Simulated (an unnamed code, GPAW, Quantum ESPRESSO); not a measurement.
# TiSe2: valence-band photoemission, part 8 of 9

What would valence photoemission of TiSe2 look like, and what sets its shape?

What experiments report for this system:
- Band energy, binding energy of Se 4p-derived band (peak C) at M point, relative to Fermi level: 2 eV (momentum-resolved photoelectron spectroscopy; single crystal grown by chemical vapor transport, cleaved before measurement; 300 K; rounded band position read from photoemission map; kz only approximately at M, based on an assumed inner potential). “Momentum-resolved resonant photoelectron spectroscopic study for 1T-TiSe2: Observation of negative q in the Fano resonance due to inter-atomic interaction in the valence band”, 2024, arxiv:2402.04664.

unnamed code, Quantum ESPRESSO 7.5 and GPAW 26.7.0; DFT, PBE, plane-wave PAW, default files, scalar-relativistic (the session's first sound run).

So far. Step 6 (Quantum ESPRESSO: self-consistent run): The run ends at a pressure of 1.48 GPa, with forces up to 0.068 eV/Å. Step 9 (Quantum ESPRESSO: bands): Of the bands kept, 4 cross the Fermi level on this path.

## 11. GPAW with atomic orbitals

This step: DFT, PBE, PAW datasets of GPAW, numerical atomic orbitals (LCAO), scalar-relativistic (GPAW 26.7.0).

An atomic-orbital basis pays off in large cells; this run shows what it costs in accuracy.

Input file run.py:

```python
import json
import numpy as np
from ase import Atoms
from ase.parallel import paropen
from gpaw import GPAW, PW, FermiDirac, Mixer, MixerDif, setup_paths

atoms = Atoms(['Se', 'Se', 'Ti'],
              cell=[[3.536, 0.0, 0.0], [-1.768, 3.062266, 0.0], [0.0, 0.0, 6.004]],
              scaled_positions=[[0.666667, 0.333333, 0.7448], [0.333333, 0.666667, 0.2552], [0.0, 0.0, 0.0]],
              pbc=(True, True, True))
params = dict(mode='lcao',
              xc='PBE',
              kpts={'size': (12, 12, 6), 'gamma': True},
              occupations=FermiDirac(0.02),
              nbands=-10,
              maxiter=200,
              txt='gs.txt',
              basis='dzp',
              h=0.2)
atoms.calc = calc = GPAW(**params)
atoms.get_potential_energy()
ef = calc.get_fermi_level()
nk, ns = len(calc.get_ibz_k_points()), calc.get_number_of_spins()
out = dict(free=atoms.get_potential_energy(force_consistent=True), ef=ef, nel=calc.get_number_of_electrons(), cell=atoms.cell[:], frac=atoms.get_scaled_positions(wrap=False),
           eig=[[calc.get_eigenvalues(k, s) for k in range(nk)] for s in range(ns)], forces=atoms.get_forces(apply_constraint=False))
dense = calc.fixed_density(kpts={'size': (12, 12, 8), 'gamma': True}, txt='dos.txt')
out['eig_dense'] = [[dense.get_eigenvalues(k, s) for k in range(len(dense.get_ibz_k_points()))] for s in range(ns)]
dos = dense.dos(shift_fermi_level=False)
e = ef + np.arange(-30, 12, 0.05)
out['e'], out['dos'] = e - ef, dos.raw_dos(e, width=0.1)
kpts = [[0.0, 0.0, 0.0], [0.05, 0.0, 0.0], [0.1, 0.0, 0.0], [0.15, 0.0, 0.0], ..., [0.333333, 0.333333, 0.0]]  # list cut here
bands = calc.fixed_density(kpts=kpts, symmetry='off', txt='bands.txt')
out['band_e'] = [[bands.get_eigenvalues(k, s) for k in range(len(kpts))] for s in range(ns)]
with paropen('out.json', 'w') as f:
    json.dump(out, f, default=lambda a: a.tolist())
```

Run with:

```sh
> OMP_NUM_THREADS=1 mpirun -n 4 gpaw python run.py > run.log
```

Numbers of over 12 decimals in the logs are rounded to 6 here.

The log of the run:

```text
__  _  _
 | _ |_)|_||  |
 |__||  | ||/\| - 26.7.0

units:  Angstrom and eV
cores:  4
OpenMP: True

Versions:

Paths:

Git-hashes:

OMP_NUM_THREADS: 1

Environment variables:
  GPAW_CPUPY:          False
  GPAW_DEBUG:          False
  GPAW_MPI_BACKEND:    cgpaw
  GPAW_MPI_OPTIONS:    None
  GPAW_NO_C_EXTENSION: False
  GPAW_NO_GPU_MPI:     False
  GPAW_TRACE:          False
  GPAW_USE_GPUS:       False

Input parameters:
  mode=LCAO(),
  basis={'default': 'dzp'},
  h=0.2,
  kpts=MonkhorstPack(size=(12, 12, 6), gamma=True),
  maxiter=200,
  nbands=-10,
  occupations=Occupations(name='fermi-dirac', width=0.02, fixmagmom=False),
  xc=XC(name='PBE')

            Se

         Se

       Ti

Atoms  # Å, Bohr magnetons
|   | symbol |         x |        y |        z |    initial magnetic moments |
|---|--------|-----------|----------|----------|-----------------------------|
| 0 |     Se |  1.768002 | 1.020754 | 4.471779 | ( 0.0000,  0.0000,  0.0000) |
| 1 |     Se | -0.000002 | 2.041512 | 1.532221 | ( 0.0000,  0.0000,  0.0000) |
| 2 |     Ti |  0.000000 | 0.000000 | 0.000000 | ( 0.0000,  0.0000,  0.0000) |

Unit cell  # Å
| periodic |         x |        y |        z |  lengths |     angles |
|----------|-----------|----------|----------|----------|------------|
|      yes |  3.536000 | 0.000000 | 0.000000 | 3.536000 |  90.000000 |
|      yes | -1.768000 | 3.062266 | 0.000000 | 3.536000 |  90.000000 |
|      yes |  0.000000 | 0.000000 | 6.004000 | 6.004000 | 119.999999 |

Number of symmetries: 2
Symmetry operations  # r_c * U_cc + t_c -> r_c
|   | kind |            matrix            |
|---|------|------------------------------|
| 0 |  E   |  1, 0, 0,  0, 1, 0,  0, 0, 1 |
| 1 |  i   | -1, 0, 0,  0,-1, 0,  0, 0,-1 |

BZ-sampling:
  Number of BZ points: 864
  Number of IBZ points: 436

  Monkhorst-Pack size: [12, 12, 6]
  Monkhorst-Pack shift: [0.041667, 0.041667, 0.083333]

K-points  # in reciprocal-cell coordinates
|     |                                coordinates |     weight |
|-----|--------------------------------------------|------------|
|   0 | ( -0.00000000,  -0.00000000,   0.00000000) | 0.00115741 |
|   1 | ( -0.00000000,  -0.00000000,   0.16666667) | 0.00231481 |
|   2 | ( -0.00000000,  -0.00000000,   0.33333333) | 0.00231481 |
|   3 | ( -0.00000000,  -0.00000000,   0.50000000) | 0.00115741 |
|   4 | ( -0.00000000,   0.08333333,  -0.33333333) | 0.00231481 |
|   5 | ( -0.00000000,   0.08333333,  -0.16666667) | 0.00231481 |
|   6 | ( -0.00000000,   0.08333333,   0.00000000) | 0.00231481 |
|   7 | ( -0.00000000,   0.08333333,   0.16666667) | 0.00231481 |
|   8 | ( -0.00000000,   0.08333333,   0.33333333) | 0.00231481 |
|   9 | ( -0.00000000,   0.08333333,   0.50000000) | 0.00231481 |
| ... |                                            |            |
| 435 | (  0.50000000,   0.50000000,   0.50000000) | 0.00115741 |

basis functions: 55
Spin-components: 1 (collinear spins)
Bands:           22
Projectors:      16
Spin-degeneracy: 2
Datatype:        <class 'complex'>

  Storage: CPU
  Wave functions: 8_440_960 bytes (2_110_240 per core)

Parallelization:
  kpt:    4
  domain: 1
  band:   1

Density:
  Valence electrons: 24.0
  Components: 1
  Grid points: [16 16 32]
  Charge: 0.0  # |e|

Potential:
  Grid points: [16 16 32]

species:
  Se:
    name:    Selenium
    Z:       34.0
    valence: 6
    core:    28
    charge:  0.0  # [|e|]
    file:    Se.PBE.gz
    compensation charges:
      type: gauss
      rc: 0.27  # [Å]
      lmax: 2
    cutoffs:
      filter: 1.77  # [Å]
      core: 2.67  # [Å]
    projectors
    | kind |    occ | energy [eV] | rcut [Å] |
    |------|--------|-------------|----------|
    |   4s |  2.000 |     -17.277 |    0.847 |
    |   4p |  4.000 |      -6.512 |    1.005 |
    |    s |        |       9.935 |    0.847 |
    |    p |        |      20.699 |    1.005 |
    |    d |        |       0.000 |    0.847 |

    LCAO basis set for Se:
      Name: dzp
      File: Se.dzp.basis.gz
      Number of radial functions: 5
      Number of spherical harmonics: 13
        l=0, rc=5.7344 Bohr: 4s-sz confined orbital
        l=1, rc=7.2656 Bohr: 4p-sz confined orbital
        l=0, rc=3.1875 Bohr: 4s-dz split-valence wave
        l=1, rc=4.2188 Bohr: 4p-dz split-valence wave
        l=2, rc=7.2656 Bohr: d-type Gaussian polarization
      Number of RI-basis functions 0

  Ti:
    name:    Titanium
    Z:       22.0
    valence: 12
    core:    10
    charge:  0.0  # [|e|]
    file:    Ti.PBE.gz
    compensation charges:
      type: gauss
      rc: 0.38  # [Å]
      lmax: 2
    cutoffs:
      filter: 2.23  # [Å]
      core: 1.02  # [Å]
    projectors
    | kind |    occ | energy [eV] | rcut [Å] |
    |------|--------|-------------|----------|
    |   3s |  2.000 |     -62.623 |    1.270 |
    |   4s |  2.000 |      -4.466 |    1.270 |
    |   3p |  6.000 |     -38.862 |    1.058 |
    |   4p |  0.000 |      -1.466 |    1.058 |
    |   3d |  2.000 |      -4.258 |    1.058 |
    |    d |        |      22.953 |    1.058 |

    LCAO basis set for Ti:
      Name: dzp
      File: Ti.dzp.basis.gz
      Number of radial functions: 11
      Number of spherical harmonics: 29
        l=0, rc=3.4375 Bohr: 3s-sz confined orbital
        l=0, rc=9.9062 Bohr: 4s-sz confined orbital
        l=1, rc=3.8906 Bohr: 3p-sz confined orbital
        l=1, rc=13.1094 Bohr: 4p-sz confined orbital
        l=2, rc=6.6250 Bohr: 3d-sz confined orbital
        l=0, rc=2.1406 Bohr: 3s-dz split-valence wave
        l=0, rc=6.0156 Bohr: 4s-dz split-valence wave
        l=1, rc=2.3125 Bohr: 3p-dz split-valence wave
        l=1, rc=8.1094 Bohr: 4p-dz split-valence wave
        l=2, rc=3.8594 Bohr: 3d-dz split-valence wave
        l=1, rc=9.9062 Bohr: p-type Gaussian polarization
      Number of RI-basis functions 0

Reference energy: -155431.078543  # eV

eigensolver:
  <gpaw.new.lcao.eigensolver.LCAOEigensolver object at 0x40db95193c80>
density mixing:
  MSR1-Mixer
  Pratt-step length: 0.05
  Maximum mixing coefficient: 0.75
  Old densities: 10
  SVD Regularization: 0.005
  Good broyden scale: 1.0
  Trust region scale: 1.0
  Backstep threshold: 4.0
  History deletion threshold: 6.0
  Fourier metric: weight=20.0, sigma=0.015

occupation numbers:
  Fermi-Dirac:
    width: 0.0200  # eV

FastPoissonSolver using
    Stencil: 8*3+1=25 point O(h^6) finite-difference Laplacian
    FFT axes: [np.int64(0), np.int64(1), np.int64(2)]
    FST axes: []

xc functional:
  name: PBE with 2 nearest neighbor stencil
interpolation: tri-quintic # 5. degree polynomial

            Se

         Se

       Ti

[...]
|      yes |  3.536000 | 0.000000 | 0.000000 | 3.536000 |  90.000000 |
|      yes | -1.768000 | 3.062266 | 0.000000 | 3.536000 |  90.000000 |
|      yes |  0.000000 | 0.000000 | 6.004000 | 6.004000 | 119.999999 |

Number of symmetries: 2
Symmetry operations  # r_c * U_cc + t_c -> r_c
|   | kind |            matrix            |
|---|------|------------------------------|
| 0 |  E   |  1, 0, 0,  0, 1, 0,  0, 0, 1 |
| 1 |  i   | -1, 0, 0,  0,-1, 0,  0, 0,-1 |

BZ-sampling:
  Number of BZ points: 864
  Number of IBZ points: 436

  Monkhorst-Pack size: [12, 12, 6]
  Monkhorst-Pack shift: [0.041667, 0.041667, 0.083333]

K-points  # in reciprocal-cell coordinates
|     |                                coordinates |     weight |
|-----|--------------------------------------------|------------|
|   0 | ( -0.00000000,  -0.00000000,   0.00000000) | 0.00115741 |
|   1 | ( -0.00000000,  -0.00000000,   0.16666667) | 0.00231481 |
|   2 | ( -0.00000000,  -0.00000000,   0.33333333) | 0.00231481 |
|   3 | ( -0.00000000,  -0.00000000,   0.50000000) | 0.00115741 |
|   4 | ( -0.00000000,   0.08333333,  -0.33333333) | 0.00231481 |
|   5 | ( -0.00000000,   0.08333333,  -0.16666667) | 0.00231481 |
|   6 | ( -0.00000000,   0.08333333,   0.00000000) | 0.00231481 |
|   7 | ( -0.00000000,   0.08333333,   0.16666667) | 0.00231481 |
|   8 | ( -0.00000000,   0.08333333,   0.33333333) | 0.00231481 |
|   9 | ( -0.00000000,   0.08333333,   0.50000000) | 0.00231481 |
| ... |                                            |            |
| 435 | (  0.50000000,   0.50000000,   0.50000000) | 0.00115741 |

basis functions: 55
Spin-components: 1 (collinear spins)
Bands:           22
Projectors:      16
Spin-degeneracy: 2
Datatype:        <class 'complex'>

  Storage: CPU
  Wave functions: 8_440_960 bytes (2_110_240 per core)

Parallelization:
  kpt:    4
  domain: 1
  band:   1

Density:
  Valence electrons: 24.0
  Components: 1
  Grid points: [16 16 32]
  Charge: 0.0  # |e|

Potential:
  Grid points: [16 16 32]

species:
  Se:
    name:    Selenium
    Z:       34.0
    valence: 6
    core:    28
    charge:  0.0  # [|e|]
    file:    Se.PBE.gz
    compensation charges:
      type: gauss
      rc: 0.27  # [Å]
      lmax: 2
    cutoffs:
      filter: 1.77  # [Å]
      core: 2.67  # [Å]
    projectors
    | kind |    occ | energy [eV] | rcut [Å] |
    |------|--------|-------------|----------|
    |   4s |  2.000 |     -17.277 |    0.847 |
    |   4p |  4.000 |      -6.512 |    1.005 |
    |    s |        |       9.935 |    0.847 |
    |    p |        |      20.699 |    1.005 |
    |    d |        |       0.000 |    0.847 |

    LCAO basis set for Se:
      Name: dzp
      File: Se.dzp.basis.gz
      Number of radial functions: 5
      Number of spherical harmonics: 13
        l=0, rc=5.7344 Bohr: 4s-sz confined orbital
        l=1, rc=7.2656 Bohr: 4p-sz confined orbital
        l=0, rc=3.1875 Bohr: 4s-dz split-valence wave
        l=1, rc=4.2188 Bohr: 4p-dz split-valence wave
        l=2, rc=7.2656 Bohr: d-type Gaussian polarization
      Number of RI-basis functions 0

  Ti:
    name:    Titanium
    Z:       22.0
    valence: 12
    core:    10
    charge:  0.0  # [|e|]
    file:    Ti.PBE.gz
    compensation charges:
      type: gauss
      rc: 0.38  # [Å]
      lmax: 2
    cutoffs:
      filter: 2.23  # [Å]
      core: 1.02  # [Å]
    projectors
    | kind |    occ | energy [eV] | rcut [Å] |
    |------|--------|-------------|----------|
    |   3s |  2.000 |     -62.623 |    1.270 |
    |   4s |  2.000 |      -4.466 |    1.270 |
    |   3p |  6.000 |     -38.862 |    1.058 |
    |   4p |  0.000 |      -1.466 |    1.058 |
    |   3d |  2.000 |      -4.258 |    1.058 |
    |    d |        |      22.953 |    1.058 |

    LCAO basis set for Ti:
      Name: dzp
      File: Ti.dzp.basis.gz
      Number of radial functions: 11
      Number of spherical harmonics: 29
        l=0, rc=3.4375 Bohr: 3s-sz confined orbital
        l=0, rc=9.9062 Bohr: 4s-sz confined orbital
        l=1, rc=3.8906 Bohr: 3p-sz confined orbital
        l=1, rc=13.1094 Bohr: 4p-sz confined orbital
        l=2, rc=6.6250 Bohr: 3d-sz confined orbital
        l=0, rc=2.1406 Bohr: 3s-dz split-valence wave
        l=0, rc=6.0156 Bohr: 4s-dz split-valence wave
        l=1, rc=2.3125 Bohr: 3p-dz split-valence wave
        l=1, rc=8.1094 Bohr: 4p-dz split-valence wave
        l=2, rc=3.8594 Bohr: 3d-dz split-valence wave
        l=1, rc=9.9062 Bohr: p-type Gaussian polarization
      Number of RI-basis functions 0

Reference energy: -155431.078543  # eV

eigensolver:
  <gpaw.new.lcao.eigensolver.LCAOEigensolver object at 0x40db952246e0>
density mixing:
  MSR1-Mixer
  Pratt-step length: 0.05
  Maximum mixing coefficient: 0.75
  Old densities: 10
  SVD Regularization: 0.005
  Good broyden scale: 1.0
  Trust region scale: 1.0
  Backstep threshold: 4.0
  History deletion threshold: 6.0
  Fourier metric: weight=20.0, sigma=0.015

occupation numbers:
  Fermi-Dirac:
    width: 0.0200  # eV

FastPoissonSolver using
    Stencil: 8*3+1=25 point O(h^6) finite-difference Laplacian
    FFT axes: [np.int64(0), np.int64(1), np.int64(2)]
    FST axes: []

xc functional:
  name: PBE with 2 nearest neighbor stencil
interpolation: tri-quintic # 5. degree polynomial

convergence criteria:
- Maximum [total energy] change in last 3 cyles: 0.0005 eV / valence electron
- Maximum integral of absolute [dens]ity change: 0.0001 electrons / valence electron
- Maximum integral of absolute [eigenst]ate change: 4e-08 eV^2 / valence electron
maximum number of iterations: 200

SCF iterations
|iter     |      energy | eigst |  dens |
|---------|-------------|-------|-------|
|iter:   1|  -16.877493 |      c|       |
|iter:   2|  -16.715136 |      c| -1.22 |
|iter:   3|  -16.489040 |      c| -1.28 |
|iter:   4|  -16.471846 |      c| -1.56 |
|iter:   5|  -16.474771 |      c| -1.88 |
|iter:   6|  -16.473405c|      c| -2.15 |
|iter:   7|  -16.473230c|      c| -2.75 |
|iter:   8|  -16.473214c|      c| -3.46 |
|iter:   9|  -16.473214c|      c| -4.51c|

Converged in 9 steps
Energy contributions relative to reference atoms: (reference = -155431.078543)

Energy contributions:
  Kinetic:          32.919868
  Coulomb:         -33.328421
  Zero:              0.337662
  External:          0.000000
  Xc:              -16.401937
  Entropy:          -0.000771
  Spinorbit:         0.000000
  ----------------------------
  Free energy:     -16.473600
  Extrapolated:    -16.473214

dipole moment: (-5.633015, -9.756669, -19.129312)  # |e|*Ang

Fermi level: 6.387
Eigenvalues  # (at kpt = [-0.000, -0.000, 0.000])
| band index |      eig [eV] | occ [0-2] |
|------------|---------------|-----------|
|          0 |       -51.219 |     2.000 |
|          1 |       -27.459 |     2.000 |
|          2 |       -27.454 |     2.000 |
|          3 |       -27.449 |     2.000 |
|          4 |        -7.603 |     2.000 |
|          5 |        -6.164 |     2.000 |
|          6 |         1.000 |     2.000 |
|          7 |         4.030 |     2.000 |
|          8 |         4.031 |     2.000 |
|          9 |         6.583 |     0.000 |
|         10 |         6.818 |     0.000 |
|         11 |         6.819 |     0.000 |
|         12 |         6.874 |     0.000 |
|         13 |         6.875 |     0.000 |
|         14 |         7.029 |     0.000 |
|         15 |         9.709 |     0.000 |
|         16 |         9.710 |     0.000 |
|        ... |               |           |
|         21 |        18.057 |     0.000 |

No gap
No difference between direct/indirect transitions

Forces  # eV/Ang
|        x |        y |        z |
|----------|----------|----------|
| -0.00060 |  0.00035 | -0.19156 |  # Se   0
|  0.00060 | -0.00035 |  0.19156 |  # Se   1
|  0.00000 |  0.00000 |  0.00000 |  # Ti   2

```

This step gave:

- free energy: -16.47 eV
- Fermi energy: 6.387 eV
- DOS at the Fermi level: 0.711 states/eV/cell

The electronic bands at the labelled points (eV, zero at the Fermi level; # counts the bands kept):

| point | #3 | #4 | #5 | #6 | #7 | #8 | #9 | #10 |
| --- | --- | --- | --- | --- | --- | --- | --- | --- |
| Γ | -2.36 | 0.20 | 0.43 | 0.43 | 0.49 | 0.49 | 0.64 | 3.32 |
| halfway | -2.82 | -2.24 | -1.01 | -0.76 | 0.31 | 1.35 | 1.40 | 3.18 |
| M | -2.78 | -2.72 | -2.32 | -1.40 | 0.10 | 1.32 | 1.71 | 3.23 |
| halfway | -2.84 | -2.84 | -2.56 | -2.24 | 0.84 | 1.39 | 1.64 | 2.84 |
| K | -3.99 | -2.61 | -2.61 | -2.42 | 1.08 | 1.60 | 1.60 | 2.60 |
| halfway | -3.19 | -2.38 | -1.84 | -0.87 | 0.56 | 1.49 | 1.52 | 2.59 |
| Γ | -2.36 | 0.20 | 0.43 | 0.43 | 0.49 | 0.49 | 0.64 | 3.32 |
| halfway | -2.33 | -1.17 | 0.37 | 0.38 | 0.43 | 0.43 | 1.09 | 3.49 |
| A | -2.30 | -2.30 | 0.28 | 0.28 | 0.42 | 0.42 | 1.21 | 3.65 |
| halfway | -2.51 | -2.27 | -1.41 | -0.96 | 0.35 | 1.45 | 1.76 | 2.61 |
| L | -2.73 | -2.53 | -1.22 | -1.01 | -0.17 | 1.32 | 1.68 | 3.11 |
| halfway | -2.87 | -2.82 | -2.07 | -1.61 | 0.51 | 1.37 | 1.53 | 2.93 |
| H | -3.85 | -3.16 | -2.10 | -2.10 | 1.09 | 1.25 | 1.25 | 3.43 |
| halfway | -2.56 | -2.15 | -1.88 | -1.39 | 0.75 | 1.12 | 1.83 | 2.79 |
| A | -2.30 | -2.30 | 0.28 | 0.28 | 0.42 | 0.42 | 1.21 | 3.65 |
| jump to L | -2.73 | -2.53 | -1.22 | -1.01 | -0.17 | 1.32 | 1.68 | 3.11 |
| halfway | -2.84 | -2.44 | -1.87 | -1.20 | 0.01 | 1.32 | 1.70 | 3.37 |
| M | -2.78 | -2.72 | -2.32 | -1.40 | 0.10 | 1.32 | 1.71 | 3.23 |
| jump to H | -3.85 | -3.16 | -2.10 | -2.10 | 1.09 | 1.25 | 1.25 | 3.43 |
| halfway | -4.15 | -2.73 | -2.33 | -2.33 | 1.08 | 1.40 | 1.40 | 3.00 |
| K | -3.99 | -2.61 | -2.61 | -2.42 | 1.08 | 1.60 | 1.60 | 2.60 |

The DOS has structure finer than the step of the table below, so its rows give means over 1 eV, whole bins alone (the curve runs from -15.2 to 7.95 eV). Peaks (eV: height): -12.3: 6.33, -4.2: 3.71, -2.2: 5.46, 0.6: 3.35, 1.4: 7.76, 3.0: 4.01, 7.7: 2.20.

The DOS by E, zero at the Fermi level; means over each step:

| E (eV) | DOS (states/eV/cell) |
| --- | --- |
| -14 | 0.233 |
| -13 | 1.74 |
| -12 | 2.03 |
| -11 | 0 |
| -10 | 0 |
| -9 | 0 |
| -8 | 0 |
| -7 | 0 |
| -6 | 5.5e-4 |
| -5 | 1.23 |
| -4 | 2.42 |
| -3 | 2.90 |
| -2 | 3.43 |
| -1 | 1.71 |
| 0 | 1.18 |
| 1 | 3.46 |
| 2 | 1.81 |
| 3 | 3.13 |
| 4 | 0.729 |
| 5 | 0.0365 |
| 6 | 0.588 |
| 7 | 1.59 |

[end of part 8 of 9]

[Logs are printed without paths, hosts, clocks, repeated set-up lines and the standing remarks that a program may print on its own settings, such as how far it seeks lower states.]

[Hosts, paths, dates, database ids (printed as entryN), source tags and the programs' standing remarks are cut or masked in the printed files.]

[Maps of the electrostatic potential energy from the unnamed code leave out the sawtooth potential of an applied field or a dipole correction, so their vacuum need not be flat; work functions include it.]

[Peak lists hold at most the 14 tallest peaks of each spectrum; further lines can be left out.]
